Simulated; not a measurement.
**N_i (void) in SrO (Fm-3m), charge −1**

How does the lattice of SrO (Fm-3m) respond to N_i (void) at charge −1, and which states lie at the filling edge? The model is a cell of 54 host atoms with 1 N put in.

Method: plane-wave PAW DFT, r2SCAN; relaxation and single points of a defect supercell at fixed charge in a uniform background.

## (1) Set-up

The cell holds 55 atoms: 27 Sr, 27 O and 1 N. Its edges and angles: a = 10.947 Å, b = 10.947 Å, c = 10.947 Å, α = 60.0°, β = 60.0°, γ = 60.0°. It derives from SrO (space group Fm-3m). Nearest the centre at fractional (0.250, 0.250, 0.917): N55 at 0.00 Å, O26 at 2.23 Å, Sr1 at 2.23 Å, Sr11 at 2.23 Å, O20 at 2.23 Å, Sr23 at 2.23 Å, O8 at 2.23 Å, O30 at 2.23 Å. The cell carries charge −1.

As a file:

```xyz
55
Lattice="0.0000 7.7404 7.7404 7.7404 0.0000 7.7404 7.7404 7.7404 0.0000" Properties=species:S:1:pos:R:3 pbc="T T T"
Sr    2.5801    2.5801    2.5801
O     0.0000    0.0000    0.0000
Sr    5.1603    5.1603    2.5801
O     2.5801    2.5801    0.0000
Sr    7.7404    7.7404    2.5801
O     5.1603    5.1603    0.0000
Sr    5.1603    2.5801    5.1603
O     2.5801    0.0000    2.5801
Sr    7.7404    5.1603    5.1603
O     5.1603    2.5801    2.5801
Sr   10.3205    7.7404    5.1603
O     7.7404    5.1603    2.5801
Sr    7.7404    2.5801    7.7404
O     5.1603    0.0000    5.1603
Sr   10.3205    5.1603    7.7404
O     7.7404    2.5801    5.1603
Sr   12.9007    7.7404    7.7404
O    10.3205    5.1603    5.1603
Sr    2.5801    5.1603    5.1603
O     0.0000    2.5801    2.5801
Sr    5.1603    7.7404    5.1603
O     2.5801    5.1603    2.5801
Sr    7.7404   10.3205    5.1603
O     5.1603    7.7404    2.5801
Sr    5.1603    5.1603    7.7404
O     2.5801    2.5801    5.1603
Sr    7.7404    7.7404    7.7404
O     5.1603    5.1603    5.1603
Sr   10.3205   10.3205    7.7404
O     7.7404    7.7404    5.1603
Sr    7.7404    5.1603   10.3205
O     5.1603    2.5801    7.7404
Sr   10.3205    7.7404   10.3205
O     7.7404    5.1603    7.7404
Sr   12.9007   10.3205   10.3205
O    10.3205    7.7404    7.7404
Sr    2.5801    7.7404    7.7404
O     0.0000    5.1603    5.1603
Sr    5.1603   10.3205    7.7404
O     2.5801    7.7404    5.1603
Sr    7.7404   12.9007    7.7404
O     5.1603   10.3205    5.1603
Sr    5.1603    7.7404   10.3205
O     2.5801    5.1603    7.7404
Sr    7.7404   10.3205   10.3205
O     5.1603    7.7404    7.7404
Sr   10.3205   12.9007   10.3205
O     7.7404   10.3205    7.7404
Sr    7.7404    7.7404   12.9007
O     5.1603    5.1603   10.3205
Sr   10.3205   10.3205   12.9007
O     7.7404    7.7404   10.3205
Sr   12.9007   12.9007   12.9007
O    10.3205   10.3205   10.3205
N     9.0305    9.0305    3.8702
```

Known beforehand: the electronic dielectric constant, 3.86, and the static one, 21.43, computed on the host (DFPT, PBEsol, on the r2SCAN cell), and a cell off the functional's own equilibrium shifts the ionic part.

The cell's shortest repeat is 10.9 Å.

## (2) Relaxation, r2SCAN

Random displacements of about 0.05 Å break the site symmetry at the start, so that the relaxation can reach a distorted minimum if there is one. Forces are taken at one point at (¼, ¼, ¼). The cell holds 1 electron more than the neutral one, with a uniform background that keeps it neutral on the whole.

A first try with fixed occupations did not converge (80 cycles in all, 92 s). This run has a Fermi–Dirac width of 0.01 eV.

The input, qm1.relax_smeared/input.yaml:

```yaml
crystal:
  lattice:
    - [0.0, 2.58013597, 2.58013597]
    - [2.58013597, 0.0, 2.58013597]
    - [2.58013597, 2.58013597, 0.0]
  atoms:
    - { symbol: Sr, position: [0.5, 0.5, 0.5] }
    - { symbol: O, position: [0.0, 0.0, 0.0] }
  supercell: [3, 3, 3]
  defects: [{ interstitial: { symbol: "N", position: [0.25, 0.25, 0.916667] } }]
total_charge: -1
basis:
  ecutwfc: 500
  xc_grid: 2
hamiltonian:
  xc: r2scan
  pseudopotentials: { kind: paw, paw: { folder: soft_1 } }
kpoints:
  mp_grid: { grid: [1, 1, 1], shift: [0.25, 0.25, 0.25] }
scf:
  occupations: { method: fermi_dirac, width: 0.01 }
  max_iter: 80
output:
  forces: true
  charged_corrections: { epsilon: 3.86, static_epsilon: 21.43 }
relax:
  f_tol: 0.02
  max_steps: 80
  random_displacement: { amplitude: 0.05, seed: 3368 }
checkpoint:
  write: "../qm1.relax_smeared.run"
  compress: false
  write_wavefunctions: true
  write_every: 100000
```

Started as:

```
> dft run input.yaml --threads 4 --pin off --max-ram 15073MiB --backend cpu --events-out ev --progress --plain --runs-dir out
```

Numbers of over 12 decimals in the logs are rounded to 6 here.

The program printed:

```text
[... repeated set-up lines and file paths are left out, and long positions are rounded to six places ...]
Engine: dft, aarch64-unknown-linux-gnu
Pseudopotentials: kind: paw
Pseudopotential: Sr, paw, valence charge 10, recommended cutoff 500 eV (meta_gga), soft_1/Sr.paw
Pseudopotential: O, paw, valence charge 6, recommended cutoff 500 eV (meta_gga), soft_1/O.paw
Pseudopotential: N, paw, valence charge 5, recommended cutoff 500 eV (meta_gga), soft_1/N.paw
Functional definition: r2SCAN
  parameter k0 = 0.174
  parameter k1 = 0.065
  parameter a1 = 4.9479
  exchange = r2scan_x(k0 = k0, k1 = k1, a1 = a1)
  correlation = r2scan_c
Crystal: 55 atoms, lattice volume = 927.516 Å³
Basis set: ecut = 500 eV, 23505 PW (Γ), exchange–correlation on 160×160×160 points (8 copies of the dense FFT grid, shifted against one another)
Bands: 274, of which v1, the nominal top of the filled ones, is band 219 counted from 1 (218 counted from 0)
Symmetry: 1 space group operations
k-points: 1
Non-local potential: Sr, projectors of the file, l = 0: 3, l = 1: 2, l = 2: 2
Non-local potential: O, projectors of the file, l = 0: 2, l = 1: 2, l = 2: 1
Non-local potential: N, projectors of the file, l = 0: 2, l = 1: 2, l = 2: 1
PAW form: soft (Blöchl's): semilocal exchange-correlation on the pseudo side does not see the compensation charge
PAW frozen core: Sr, regenerated for the run's functional (the file was generated under x = pbe(κ = 0.804, μ = 0.219515), c = pbe(β = 0.066725))
PAW frozen core: O, regenerated for the run's functional (the file was generated under x = pbe(κ = 0.804, μ = 0.219515), c = pbe(β = 0.066725))
PAW frozen core: N, regenerated for the run's functional (the file was generated under x = pbe(κ = 0.804, μ = 0.219515), c = pbe(β = 0.066725))
PAW one-centre angular grid: Sr, 302 points (default); XC on 160 Gauss nodes
PAW one-centre angular grid: O, 302 points (default); XC on 160 Gauss nodes
PAW one-centre angular grid: N, 302 points (default); XC on 160 Gauss nodes
Initial density: superposition of atomic densities (chi_scale 0.1, normalization cell, long waves kept (reshape's long-wave potential 0.17 eV rms))
Initial wavefunctions: pseudopotential atomic-orbital guess
Functional: x = r2scan, c = r2scan; τ floored in thin density (d = 2e-4 eV/Å³)
SCF iter   1: F=—  HF=-111798.109773 eV  |F-HF|=—  |Δ(HF+E_count)|=         —  Δρ=8.29e-2  dr2=5.32e1  dr2_τ=2.55e0  ethr=3.10e-3  ⟨swp⟩=10.0  Hψ=1510  notcnv=0  defer=44
preconditioner: auto → Resta (q_TF=auto, 2.408 Å⁻¹)  ε∞=3.4  [insulator: Δε(μ)=0.094 eV  Ē_g=15.313 eV  σ=0.010 eV  W_gap=0.98  n_scr=228 (ndim 8)  ℏωp=23.9 eV  f_vac=0.000  D(μ)=3.63/eV (n_scr^D=14)  ε∞_Penn≈3.4]
SCF iter   2: F=—  HF=-111796.806985 eV  |F-HF|=—  |Δ(HF+E_count)|=    1.30e0  Δρ=4.41e-2  dr2=1.80e1  dr2_τ=2.51e0  ethr=3.10e-3  ⟨swp⟩=4.0  Hψ=609  notcnv=0  defer=47
SCF iter   3: F=—  HF=-111795.353429 eV  |F-HF|=—  |Δ(HF+E_count)|=    1.45e0  Δρ=2.57e-2  dr2=5.00e0  dr2_τ=2.84e-1  ethr=3.10e-3  ⟨swp⟩=2.0  Hψ=493  notcnv=0  defer=47
SCF iter   4: F=—  HF=-111796.389872 eV  |F-HF|=—  |Δ(HF+E_count)|=    1.04e0  Δρ=2.84e-2  dr2=5.66e0  dr2_τ=3.84e-1  ethr=1.14e-3  ⟨swp⟩=3.0  Hψ=410  notcnv=0  defer=47
SCF iter   5: F=—  HF=-111796.416699 eV  |F-HF|=—  |Δ(HF+E_count)|=   2.68e-2  Δρ=2.93e-2  dr2=4.40e0  dr2_τ=2.65e-1  ethr=1.14e-3  ⟨swp⟩=3.0  Hψ=320  notcnv=0  defer=47
SCF iter   6: F=—  HF=-111796.212040 eV  |F-HF|=—  |Δ(HF+E_count)|=   2.05e-1  Δρ=1.37e-2  dr2=1.13e0  dr2_τ=9.23e-2  ethr=1.01e-3  ⟨swp⟩=2.0  Hψ=317  notcnv=0  defer=47
SCF iter   7: F=—  HF=-111796.306278 eV  |F-HF|=—  |Δ(HF+E_count)|=   9.42e-2  Δρ=2.11e-2  dr2=2.33e0  dr2_τ=1.39e-1  ethr=2.57e-4  ⟨swp⟩=2.0  Hψ=319  notcnv=0  defer=47
SCF iter   8: F=—  HF=-111796.209510 eV  |F-HF|=—  |Δ(HF+E_count)|=   9.68e-2  Δρ=1.72e-2  dr2=1.37e0  dr2_τ=5.91e-2  ethr=2.57e-4  ⟨swp⟩=2.0  Hψ=254  notcnv=0  defer=47
SCF iter   9: F=—  HF=-111796.177557 eV  |F-HF|=—  |Δ(HF+E_count)|=   3.20e-2  Δρ=4.91e-3  dr2=1.08e-1  dr2_τ=9.08e-3  ethr=2.57e-4  ⟨swp⟩=1.0  Hψ=316  notcnv=0  defer=47
SCF iter  10: F=—  HF=-111796.188659 eV  |F-HF|=—  |Δ(HF+E_count)|=   1.11e-2  Δρ=9.37e-3  dr2=3.99e-1  dr2_τ=1.61e-2  ethr=2.47e-5  ⟨swp⟩=2.0  Hψ=319  notcnv=0  defer=47
SCF iter  11: F=—  HF=-111796.181271 eV  |F-HF|=—  |Δ(HF+E_count)|=   7.39e-3  Δρ=3.63e-3  dr2=6.63e-2  dr2_τ=1.56e-3  ethr=2.47e-5  ⟨swp⟩=1.0  Hψ=227  notcnv=0  defer=47
SCF iter  12: F=—  HF=-111796.181936 eV  |F-HF|=—  |Δ(HF+E_count)|=   6.65e-4  Δρ=3.52e-3  dr2=5.58e-2  dr2_τ=2.61e-3  ethr=1.51e-5  ⟨swp⟩=2.0  Hψ=236  notcnv=0  defer=47
SCF iter  13: F=—  HF=-111796.181467 eV  |F-HF|=—  |Δ(HF+E_count)|=   4.69e-4  Δρ=2.09e-3  dr2=2.03e-2  dr2_τ=5.79e-4  ethr=1.27e-5  ⟨swp⟩=1.0  Hψ=227  notcnv=0  defer=47
SCF iter  14: F=—  HF=-111796.181221 eV  |F-HF|=—  |Δ(HF+E_count)|=   2.46e-4  Δρ=5.98e-4  dr2=1.41e-3  dr2_τ=4.96e-5  ethr=4.63e-6  ⟨swp⟩=1.0  Hψ=227  notcnv=0  defer=47
SCF iter  15: F=—  HF=-111796.183059 eV  |F-HF|=—  |Δ(HF+E_count)|=   1.84e-3  Δρ=6.87e-4  dr2=2.30e-3  dr2_τ=1.08e-4  ethr=3.21e-7  ⟨swp⟩=2.0  Hψ=230  notcnv=0  defer=47
SCF iter  16: F=—  HF=-111796.183012 eV  |F-HF|=—  |Δ(HF+E_count)|=   4.79e-5  Δρ=3.43e-4  dr2=5.80e-4  dr2_τ=2.53e-5  ethr=3.21e-7  ⟨swp⟩=1.0  Hψ=227  notcnv=0  defer=47
SCF iter  17: F=—  HF=-111796.183006 eV  |F-HF|=—  |Δ(HF+E_count)|=   5.30e-6  Δρ=1.26e-4  dr2=6.66e-5  dr2_τ=3.96e-6  ethr=1.32e-7  ⟨swp⟩=1.0  Hψ=227  notcnv=0  defer=47
SCF iter  18: F=—  HF=-111796.183006 eV  |F-HF|=—  |Δ(HF+E_count)|=   5.76e-7  Δρ=6.18e-5  dr2=1.84e-5  dr2_τ=4.15e-7  ethr=1.52e-8  ⟨swp⟩=1.0  Hψ=227  notcnv=0  defer=47
SCF iter  19: F=-111796.183003 eV  HF=-111796.183006 eV  |F-HF|=2.63e-6  |Δ(HF+E_count)|=   9.70e-8  Δρ=3.60e-5  dr2=5.48e-6  dr2_τ=1.61e-7  ethr=2.28e-9  ⟨swp⟩=4.0  Hψ=698  notcnv=0
SCF 1 converged in 19 iterations: F = -111796.183003 eV  dr2 = 5.48e-6
  greatest PAW one-centre occupation: 0.989 electrons in one spin orbital (limit 2), on the Sr atom at site 34 (counted from 0), in its partial waves of l = 0
relax step   1: F+E_penalty+E_count = -111796.18300318 eV  Δ(F+E_penalty+E_count) = +0.000e0 eV  max|allowed force component| = 2.050e0 eV/Å  Δτ_max = 0.0000 Å  (19 SCF iters, dr2 threshold 1.00e-5 eV, accepted)
[... the SCF cycles and remarks between the steps are left out from here to the last step ...]
relax step   2: F+E_penalty+E_count = -111797.96626825 eV  Δ(F+E_penalty+E_count) = -1.783e0 eV  max|allowed force component| = 1.470e0 eV/Å  Δτ_max = 0.1950 Å  (13 SCF iters, dr2 threshold 1.00e-4 eV, accepted)
[...]
relax step   8: F+E_penalty+E_count = -111800.67772257 eV  Δ(F+E_penalty+E_count) = -2.885e-1 eV  max|allowed force component| = 1.053e0 eV/Å  Δτ_max = 0.1956 Å  (7 SCF iters, dr2 threshold 1.00e-4 eV, accepted)
relax step   9: F+E_penalty+E_count = -111800.97788946 eV  Δ(F+E_penalty+E_count) = -3.002e-1 eV  max|allowed force component| = 1.002e0 eV/Å  Δτ_max = 0.1971 Å  (6 SCF iters, dr2 threshold 1.00e-4 eV, accepted)
relax step  10: F+E_penalty+E_count = -111801.19669428 eV  Δ(F+E_penalty+E_count) = -2.188e-1 eV  max|allowed force component| = 7.097e-1 eV/Å  Δτ_max = 0.1948 Å  (7 SCF iters, dr2 threshold 1.00e-4 eV, accepted)
relax step  11: F+E_penalty+E_count = -111801.37314982 eV  Δ(F+E_penalty+E_count) = -1.765e-1 eV  max|allowed force component| = 5.785e-1 eV/Å  Δτ_max = 0.2000 Å  (6 SCF iters, dr2 threshold 1.00e-4 eV, accepted)
relax step  12: F+E_penalty+E_count = -111801.56609626 eV  Δ(F+E_penalty+E_count) = -1.929e-1 eV  max|allowed force component| = 3.869e-1 eV/Å  Δτ_max = 0.1944 Å  (6 SCF iters, dr2 threshold 1.00e-4 eV, accepted)
relax step  13: F+E_penalty+E_count = -111801.77476322 eV  Δ(F+E_penalty+E_count) = -2.087e-1 eV  max|allowed force component| = 5.642e-1 eV/Å  Δτ_max = 0.2000 Å  (6 SCF iters, dr2 threshold 6.69e-5 eV, accepted)
relax step  14: F+E_penalty+E_count = -111801.97289187 eV  Δ(F+E_penalty+E_count) = -1.981e-1 eV  max|allowed force component| = 9.023e-1 eV/Å  Δτ_max = 0.1950 Å  (6 SCF iters, dr2 threshold 1.00e-4 eV, accepted)
relax step  15: F+E_penalty+E_count = -111802.23684138 eV  Δ(F+E_penalty+E_count) = -2.639e-1 eV  max|allowed force component| = 8.051e-1 eV/Å  Δτ_max = 0.2000 Å  (6 SCF iters, dr2 threshold 1.00e-4 eV, accepted)
relax step  16: F+E_penalty+E_count = -111802.40728679 eV  Δ(F+E_penalty+E_count) = -1.704e-1 eV  max|allowed force component| = 8.261e-1 eV/Å  Δτ_max = 0.1921 Å  (6 SCF iters, dr2 threshold 1.00e-4 eV, accepted)
relax step  17: F+E_penalty+E_count = -111802.55064347 eV  Δ(F+E_penalty+E_count) = -1.434e-1 eV  max|allowed force component| = 1.484e-1 eV/Å  Δτ_max = 0.2000 Å  (6 SCF iters, dr2 threshold 1.00e-4 eV, accepted)
relax step  18: F+E_penalty+E_count = -111802.55506149 eV  Δ(F+E_penalty+E_count) = -4.418e-3 eV  max|allowed force component| = 1.682e-2 eV/Å  Δτ_max = 0.0303 Å  (6 SCF iters, dr2 threshold 1.38e-6 eV, accepted)
iter 1 solved again at ethr=1.65e-10 eV; its pass at ethr=3.10e-3 eV (dr2=7.23e-7 eV) is discarded
SCF iter   1: F=—  HF=-111802.555062 eV  |F-HF|=—  |Δ(HF+E_count)|=         —  Δρ=9.73e-6  dr2=7.23e-7  dr2_τ=1.02e-7  ethr=1.65e-10  ⟨swp⟩=1.0  Hψ=764  notcnv=0  defer=48
SCF iter   2: F=-111802.555062 eV  HF=-111802.555062 eV  |F-HF|=4.95e-10  |Δ(HF+E_count)|=   7.84e-8  Δρ=3.36e-6  dr2=7.57e-8  dr2_τ=2.94e-8  ethr=2.28e-11  ⟨swp⟩=4.0  Hψ=1151  notcnv=0
SCF 19 converged in 2 iterations: F = -111802.555062 eV  dr2 = 7.57e-8
relax step  19: F+E_penalty+E_count = -111802.55506187 eV  Δ(F+E_penalty+E_count) = -3.744e-7 eV  max|allowed force component| = 1.692e-2 eV/Å  Δτ_max = 0.0000 Å  (2 SCF iters, accepted)
NSCF: frozen V_eff on 1 k-points
the band table was solved once a step of the walk had ended and its energy, with any forces and stress, was formed, with the checks that follow a solve (1323 applications of the Hamiltonian). They found nothing against the state; [...]
iter 1 solved again at ethr=1.73e-11 eV; its pass at ethr=3.10e-3 eV (dr2=7.58e-8 eV) is discarded
SCF iter   1: F=—  HF=-111802.555062 eV  |F-HF|=—  |Δ(HF+E_count)|=         —  Δρ=3.36e-6  dr2=7.57e-8  dr2_τ=2.94e-8  ethr=1.73e-11  ⟨swp⟩=1.0  Hψ=764  notcnv=0
SCF iter   2: F=-111802.555062 eV  HF=-111802.555062 eV  |F-HF|=1.09e-8  |Δ(HF+E_count)|=   1.42e-8  Δρ=1.67e-6  dr2=1.86e-8  dr2_τ=2.47e-9  ethr=1.73e-11  ⟨swp⟩=5.0  Hψ=854  notcnv=0
SCF 20 converged in 2 iterations: F = -111802.555062 eV  dr2 = 1.86e-8
NSCF: frozen V_eff on 1 k-points
the band table was solved once a step of the walk had ended and its energy, with any forces and stress, was formed, with the checks that follow a solve (975 applications of the Hamiltonian). They found nothing against the state; [...]
SCF converged after 2 iterations
Free energy (F): -111802.555062 eV
Harris-Foulkes:  -111802.555062 eV  (|F-HF|=1.09e-8)
Internal energy: -111802.555062 eV  (E = F + TS)
E sigma→0 (E₀):  -111802.555062 eV
Fermi energy:    10.442609 eV
--- Per-component energies (eV) ---
  E_band       = -1883.702340
  E_kinetic    = 11107.307910
  E_local      = -24159.161980  (includes V_loc(G=0)·N_el)
  E_nonlocal   = 7713.984393
  E_hartree    = 6484.728666
  E_xc         = -6499.469436
  E_vxc        = -7547.651103  (∫ρ·V_xc dr)
  E_paw        = -77791.159989  (= ΣΔE_a)
  E_vpaw       = -2399.929080  (= ΣTr[D̂ρ^β])
  E_aug_tail   = 0.007339  (compensation charges beyond the density's cutoff)
  E_vtau       = 432.282656  (kinetic-family band-sum trace: ∫τ·v_τ [+ j·A + Jᵃ·Aᵃ] dr)
  E_ewald      = -28653.957012
  E_core_change = -4.834953  (= ΣΔE_core)
  E_smearing   = -0.000000  (= −TS)
  E_closure    = -0.000000  (closes the sum)
  E_deformation_potential = -18.699717  (in the stress; not in F)
  Σ components = -111802.555062   (vs F -111802.555062, Δ=0.00e0)
--- Forces (eV/Å), atoms counted from 1 ---
  atom   1  Sr     0.01674260    -0.00981217    -0.00155382
  atom   2  O     -0.00851783    -0.00187112     0.00189713
  [... 2 atoms left out ...]
  atom   5  Sr    -0.00305325    -0.00880496     0.00167129
  [... 2 atoms left out ...]
  atom   8  O     -0.01251587    -0.00514105    -0.00081374
  [... 1 atom left out ...]
  atom  10  O      0.00022533     0.01050965    -0.00162825
  atom  11  Sr     0.00586979     0.00014309     0.00002949
  [... 8 atoms left out ...]
  atom  20  O     -0.00656954    -0.01097682     0.00308580
  [... 2 atoms left out ...]
  atom  23  Sr     0.00033456    -0.00089652     0.01167333
  [... 2 atoms left out ...]
  atom  26  O     -0.01140330     0.00435263     0.00109645
  [... 3 atoms left out ...]
  atom  30  O     -0.00854093     0.00484542    -0.00231225
  [... 24 atoms left out ...]
  atom  55  N     -0.00145451     0.01173111    -0.00223376
  max |Σ_I F_I| component: 1.19e-2 eV/Å
--- Charged-cell corrections in eV (Makov–Payne, q = -1.000 e, ε = 21.430) ---
  F (periodic)     = -111802.555062  (uncorrected; the corrections below are reported, never added to it)
  E_corr1          = +0.099502  (monopole, q²α_M/2εL)
  F Makov-Payne    = -111802.455560  (F + E_corr1; no measured alignment; for a localised charge, not one spread in a band: unchecked)
  no potential alignment in this run, which stands beside a crystal: run the host's input off dft write-host-input, and read the two finished runs by dft place-levels (neither reads a slab, a wire or a sheet, whose cell leaves a vacuum)
--- Band table (eV) ---
  k-point 0: bands = ["-25.8117", "-25.7722", "-25.7470", "-25.7373", [... 266 left out ...] "15.6464", "15.8136", "15.8240", "15.9869"]
--- Relaxed structure (19 steps of the walk, 19 accepted, 0 SCFs on fresh bases) ---
  F+E_penalty+E_count = -111802.55506187 eV   max|allowed force component| = 1.692e-2 eV/Å
  atoms:
    - { symbol: Sr, position: [0.172456, 0.164363, 0.158106] }
    - { symbol: O, position: [-0.011288, 0.006666, -0.004363] }
    [... 2 atoms left out ...]
    - { symbol: Sr, position: [0.147319, 0.189385, 0.813128] }
    [... 2 atoms left out ...]
    - { symbol: O, position: [-0.011238, 0.348001, -0.004426] }
    [... 1 atom left out ...]
    - { symbol: O, position: [0.001367, 0.335378, 0.328372] }
    - { symbol: Sr, position: [0.165481, 0.501466, 0.830927] }
    [... 8 atoms left out ...]
    - { symbol: O, position: [0.379412, -0.042958, 0.044906] }
    [... 2 atoms left out ...]
    - { symbol: Sr, position: [0.492550, 0.164483, 0.837753] }
    [... 2 atoms left out ...]
    - { symbol: O, position: [0.332885, 0.337053, -0.001418] }
    [... 3 atoms left out ...]
    - { symbol: O, position: [0.329938, 0.348059, 0.654232] }
    [... 24 atoms left out ...]
    - { symbol: N, position: [0.288228, 0.048612, 0.953662] }
```

Elapsed: 6.2 min, on 4 threads of Arm Neoverse V2, shared host; peak memory 2.3 GiB.

Step by step:

| step | energy less that of the first step (eV) | largest force component (eV/Å) |
| --- | --- | --- |
| 1 | 0.0000 | 2.0499 |
| 2 | -1.7833 | 1.4703 |
| 3 | -2.6617 | 2.3040 |
| 4 | -3.1855 | 1.4281 |
| 5 | -3.6040 | 0.8691 |
| 6 | -3.9579 | 0.4681 |
| 7 | -4.2062 | 0.6147 |
| 8 | -4.4947 | 1.0533 |
| 9 | -4.7949 | 1.0016 |
| 10 | -5.0137 | 0.7097 |
| 11 | -5.1901 | 0.5785 |
| 12 | -5.3831 | 0.3869 |
| 13 | -5.5918 | 0.5642 |
| 14 | -5.7899 | 0.9023 |
| 15 | -6.0538 | 0.8051 |
| 16 | -6.2243 | 0.8261 |
| 17 | -6.3676 | 0.1484 |
| 18 | -6.3721 | 0.0168 |
| 19 | -6.3721 | 0.0169 |

The atoms that moved most (Å, from the sites as typed, ahead of the random displacement, the mean shift of all atoms taken out):

| atom | dx | dy | dz | length |
| --- | --- | --- | --- | --- |
| N55 | -1.266 | 0.581 | -1.266 | 1.882 |
| O20 | 0.021 | 0.703 | 0.021 | 0.703 |
| Sr5 | 0.026 | -0.308 | 0.023 | 0.310 |
| Sr31 | 0.021 | 0.307 | 0.024 | 0.309 |
| O12 | 0.025 | -0.169 | 0.024 | 0.172 |
| O30 | 0.024 | -0.124 | 0.085 | 0.152 |
| O8 | 0.086 | -0.123 | 0.023 | 0.152 |
| O24 | -0.038 | -0.124 | 0.023 | 0.131 |

The largest force component ends at 0.0169 eV/Å, within the tolerance of 0.02 eV/Å. The energy fell by 6.37 eV, counted from the randomly displaced start.

Neighbours of N55 at the end:

| atom | distance (Å) |
| --- | --- |
| O20 | 1.412 |
| Sr5 | 2.178 |
| Sr23 | 2.571 |
| Sr1 | 2.572 |
| Sr13 | 2.572 |
| Sr35 | 2.573 |
| O30 | 3.309 |
| O8 | 3.310 |
| O24 | 3.310 |
| O2 | 3.311 |

Among the atoms that came to bonding distance: O20–N55 1.41 Å (from 2.23).

(Part 1 of 2 ends here.)

[Logs are printed without paths, hosts, clocks, repeated set-up lines and the standing remarks that a program may print on its own settings, such as how far it seeks lower states.]

[Hosts, paths, dates, database ids (printed as entryN), source tags and the programs' standing remarks are cut or masked in the printed files.]

[A defect's name tells the site on which it was built; relaxed atoms can leave that site.]

[For some hosts the program warned that the k-mesh of the response run may be too coarse for force constants and the static dielectric constant; such warnings are not shown here.]
